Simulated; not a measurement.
Wanted: a high index at 1550 nm with the onset over 1.2 eV, as computed with an electronic-structure code, LDA, independent particles, without spin-orbit coupling.

Task: Which candidate fits best?
A. InAgTe2 (I-42d)
B. KCl (Fm-3m)
C. As2Pt (Pa-3)
D. Ba2ZnP2 (Ibam)
E. AgBr (Fm-3m)

Result: E. AgBr: onset 2.31 eV, n(1550 nm) = 2.67, ε∞ 6.94; Ba2ZnP2: onset 0.83 eV, n(1550 nm) = 3.56, ε∞ 11.14/11.33/13.44; InAgTe2: onset 0.44 eV, n(1550 nm) = 3.58, ε∞ 12.67/13.46; As2Pt: onset 0.99 eV, n(1550 nm) = 5.75, ε∞ 27.22; KCl: onset 4.74 eV, n(1550 nm) = 1.64, ε∞ 2.68. Onset means α over 10⁴ cm⁻¹ along the first axis, or the direct gap if that lies higher, at a semilocal gap, which is as a rule too small; an indirect gap lets a real crystal absorb weakly lower down.

Measured cost of this study's runs, whether or not they are used above (cutoff 420 eV), on shared hosts:

| run | level | formula | atoms | k-mesh | dense mesh | hardware | wall time |
| --- | --- | --- | --- | --- | --- | --- | --- |
| SCF and bands | PBE | Ba2ZnP2 | 10 | 5×5×5 | – | 4 threads of Intel Xeon 6975P-C (Granite Rapids) | 7.2 s |
| SCF and optical response | LDA | Ba2ZnP2 | 10 | 5×5×5 | 6×6×6 | 4 threads of Intel Xeon 6975P-C (Granite Rapids) | 5 min |
| SCF and bands | PBE | InAgTe2 | 8 | 5×5×5 | – | 4 threads of Arm Neoverse V2 | 32 s |
| SCF and optical response | LDA | InAgTe2 | 8 | 5×5×5 | 6×6×6 | 4 threads of Arm Neoverse V2 | 14 min |
| SCF and bands | PBE | AgBr | 2 | 7×7×7 | – | 2 threads of Arm Neoverse V2 | 1.4 s |
| SCF and optical response | LDA | AgBr | 2 | 7×7×7 | 9×9×9 | 2 threads of Arm Neoverse V2 | 19 s |
| SCF and bands | PBE | As2Pt | 12 | 4×4×4 | – | 8 threads of Arm Neoverse V1 | 7.8 s |
| SCF and optical response | LDA | As2Pt | 12 | 4×4×4 | 4×4×4 | 8 threads of Arm Neoverse V1 | 86 s |
| SCF and bands | PBE | KCl | 2 | 6×6×6 | – | 4 threads of Intel Xeon Platinum 8559C (Emerald Rapids) | 1.8 s |
| SCF and optical response | LDA | KCl | 2 | 6×6×6 | 8×8×8 | 4 threads of Intel Xeon Platinum 8559C (Emerald Rapids) | 2.8 s |
